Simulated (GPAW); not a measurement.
# KMgF3 (Pm-3m): G0W0 on several meshes in GPAW

Aim: the GW shift of KMgF3 (Pm-3m) against the k mesh.

Program: GPAW 26.7.0. Level of theory: PBE and many-body steps on it, plane waves. Results are calculated unless marked as measured.

This is a report of a sequence of runs, with most program output left out.

## (1) Set-up

The structure is cubic, space group Pm-3m (No. 221). Conventional cell: a = 3.986 Å, b = 3.986 Å, c = 3.986 Å, α = 90.00°, β = 90.00°, γ = 90.00°. Nearest to K lie 12 F at 2.82 Å. Nearest to Mg lie 6 F at 1.99 Å. Nearest to F lie 2 Mg at 1.99 Å and 4 K at 2.82 Å. Farther neighbours and most contacts between anions are not listed.

Structure file:

```
K Mg F
1.0
     3.98590    0.00000    0.00000
     0.00000    3.98590    0.00000
     0.00000    0.00000    3.98590
K Mg F
1 1 3
Direct
  0.50000 0.50000 0.50000
  0.00000 0.00000 0.00000
  0.50000 0.00000 0.00000
  0.00000 0.50000 0.00000
  0.00000 0.00000 0.50000
```

The cell and positions come from the Crystallography Open Database and are kept as given unless a step says otherwise.

## (2) Empty states on the mesh, 4×4×4 mesh, 301 bands

This step: GPAW 26.7.0; DFT, PBE, plane waves, PAW.

The sums over transitions need many empty states on a uniform mesh; this step solves for them.

Contents of run.py:

```python
import json
import numpy as np
from gpaw.mpi import world
from gpaw import GPAW

calc = GPAW('gs.gpw').fixed_density(kpts={'size': (4, 4, 4), 'gamma': True},
    parallel={'domain': 1, 'band': 1},
    txt='nscf.txt')
calc.diagonalize_full_hamiltonian(nbands=301)
calc.write('full.gpw', mode='all')
res = {}
kpts = calc.get_ibz_k_points()
res['kpts'] = kpts
res['eigenvalues'] = [calc.get_eigenvalues(kpt=k) for k in range(len(kpts))]
res['n_electrons'] = calc.get_number_of_electrons()

if world.rank == 0:
    with open('result.json', 'w') as f:
        json.dump(res, f, default=lambda x: x.tolist())
```

Run with:

```console
mpirun -n 4 gpaw python run.py
```

The job ended after 40 s (4 MPI ranks of Arm Neoverse V1, shared host; peak memory 2.2 GiB).

This step gave:

- gap: 7.326 eV
- k of the valence top: 0.5, 0.5, 0.5
- k of the conduction bottom: 0, 0, 0
- least direct gap: 7.646 eV
- k points computed: 10
- lowest point of the top converged band, above the valence top: 150.2109 eV

On this mesh the gap is 7.326 eV.

## (3) 4×4×4

Now the one-shot GW correction: screening in the RPA, then the self-energy of the levels asked for.

This step: G0W0 on PBE, plane waves, PAW.

Contents of run.py:

```python
import json
import numpy as np
from gpaw.mpi import world
from gpaw.response.g0w0 import G0W0

gw = G0W0('full.gpw',
    filename='gw',
    kpts=[0, 9],
    bands=(18, 22),
    ecut=96,
    nbands=135,
    integrate_gamma='WS',
    ppa=True)
gw.calculate()
res = {mode: {k: v for k, v in r.items() if k != 'sigma_eskwn'}
       for mode, r in gw.all_results.items()}

if world.rank == 0:
    with open('result.json', 'w') as f:
        json.dump(res, f, default=lambda x: x.tolist())
```

Run with:

```console
mpirun -n 4 gpaw python run.py
```

Run time: 56 s. Hardware: 4 MPI ranks; peak memory 1.4 GiB.

Numbers from this step:

- G0W0 gap on the points computed: 11.07 eV
- least direct G0W0 gap on the computed points: 11.41 eV
- Z at the valence top: 0.8236
- Z at the conduction bottom: 0.8963
- starting gap on the mesh: 7.326 eV
- k of the valence top: 0.5, 0.5, 0.5
- k of the conduction bottom: 0, 0, 0

The gap on the mesh goes from 7.33 eV to 11.07 eV, a correction of +3.75 eV.

## (4) Empty states on the mesh, 2×2×2 mesh, 145 bands

This step: DFT, PBE, plane waves, PAW.

Contents of run.py:

```python
import json
import numpy as np
from gpaw.mpi import world
from gpaw import GPAW

calc = GPAW('gs.gpw').fixed_density(kpts={'size': (2, 2, 2), 'gamma': True},
    nbands=169,
    convergence={'bands': 145},
    txt='nscf.txt')
calc.write('full.gpw', mode='all')
res = {}
kpts = calc.get_ibz_k_points()
res['kpts'] = kpts
res['eigenvalues'] = [calc.get_eigenvalues(kpt=k) for k in range(len(kpts))]
res['n_electrons'] = calc.get_number_of_electrons()

if world.rank == 0:
    with open('result.json', 'w') as f:
        json.dump(res, f, default=lambda x: x.tolist())
```

Run with:

```console
mpirun -n 4 gpaw python run.py
```

Run time: 14 s. Hardware: 4 MPI ranks; peak memory 0.8 GiB.

Numbers from this step:

```yaml
gap: 7.326 eV
k_of_the_valence_top: 0.5, 0.5, 0.5
k_of_the_conduction_bottom: 0, 0, 0
least_direct_gap: 7.646 eV
k_points_computed: 4
lowest_point_of_the_top_converged_band_above_the_valence_top: 85.9117 eV
```

On this mesh the gap is 7.326 eV.

## (5) 2×2×2

This step: G0W0 on PBE, plane waves, PAW.

Contents of run.py:

```python
import json
import numpy as np
from gpaw.mpi import world
from gpaw.response.g0w0 import G0W0

gw = G0W0('full.gpw',
    filename='gw',
    kpts=[0, 3],
    bands=(18, 22),
    ecut=96,
    nbands=135,
    integrate_gamma='WS',
    ppa=True)
gw.calculate()
res = {mode: {k: v for k, v in r.items() if k != 'sigma_eskwn'}
       for mode, r in gw.all_results.items()}

if world.rank == 0:
    with open('result.json', 'w') as f:
        json.dump(res, f, default=lambda x: x.tolist())
```

Run with:

```console
mpirun -n 4 gpaw python run.py
```

The job ended after 10 s (4 MPI ranks; peak memory 1.2 GiB).

Numbers from this step:

```yaml
g0w0_gap_on_the_points_computed: 11.09 eV
least_direct_g0w0_gap_on_the_computed_points: 11.43 eV
z_at_the_valence_top: 0.8229
z_at_the_conduction_bottom: 0.8947
starting_gap_on_the_mesh: 7.326 eV
k_of_the_valence_top: 0.5, 0.5, 0.5
k_of_the_conduction_bottom: 0, 0, 0
```

Against G0W0 in GPAW (4×4×4 mesh, 135 bands, screening to 96 eV, Godby-Needs plasmon pole), the gap moves by +0.016 eV.

## (6) Side by side

Times are wall times on 4 MPI ranks of Arm Neoverse V1, shared host, good to a factor of about two.

| run | mesh | bands | screening cutoff (eV) | DFT gap (eV) | gap on the mesh (eV) | direct (eV) | time |
| --- | --- | --- | --- | --- | --- | --- | --- |
| 4×4×4 | 4×4×4 | 135 | 96 | 7.326 | 11.074 | 11.409 | 56 s |
| 2×2×2 | 2×2×2 | 135 | 96 | 7.326 | 11.090 | 11.432 | 10 s |

## (7) Results

```
4×4×4        : 11.074 eV
2×2×2        : 11.090 eV
known limits : not at the basis limit; coarse k mesh
```

What this shows: 2×2×2: +0.016 eV against 4×4×4. Bands and cutoff are finite, so the gap is not at the basis limit. The miss can reach some tenths of an eV and take either sign; the mesh is an error of its own. These stock PAW sets were not made for GW. In the G0W0 runs levels were corrected at 2 k points alone, so a gap called «on the mesh» is the least over those, and an edge elsewhere would be missed. The 4×4×4 mesh is coarse for this cell, which bears on the long-range parts of exchange and screening. Mesh or cutoff lie under what a gap needs, so these runs test behaviour and cost; their gaps are not to be quoted. This is the ideal cubic cell; many perovskites, halides above all, are cubic only on average, and local tilts or off-centring can widen the gap.

[Paths, hosts, dates, memory and timing lines, banners, echoed tables and standing remarks are left out of the program output.]

[Logs are printed without paths, hosts, clocks, repeated set-up lines and the standing remarks that a program may print on its own settings, such as how far it seeks lower states.]

[Runs of the session that timed out or met a known fault of the program may be left out.]

[Hosts, paths, dates, database ids (printed as entryN), source tags and the programs' standing remarks are cut or masked in the printed files.]
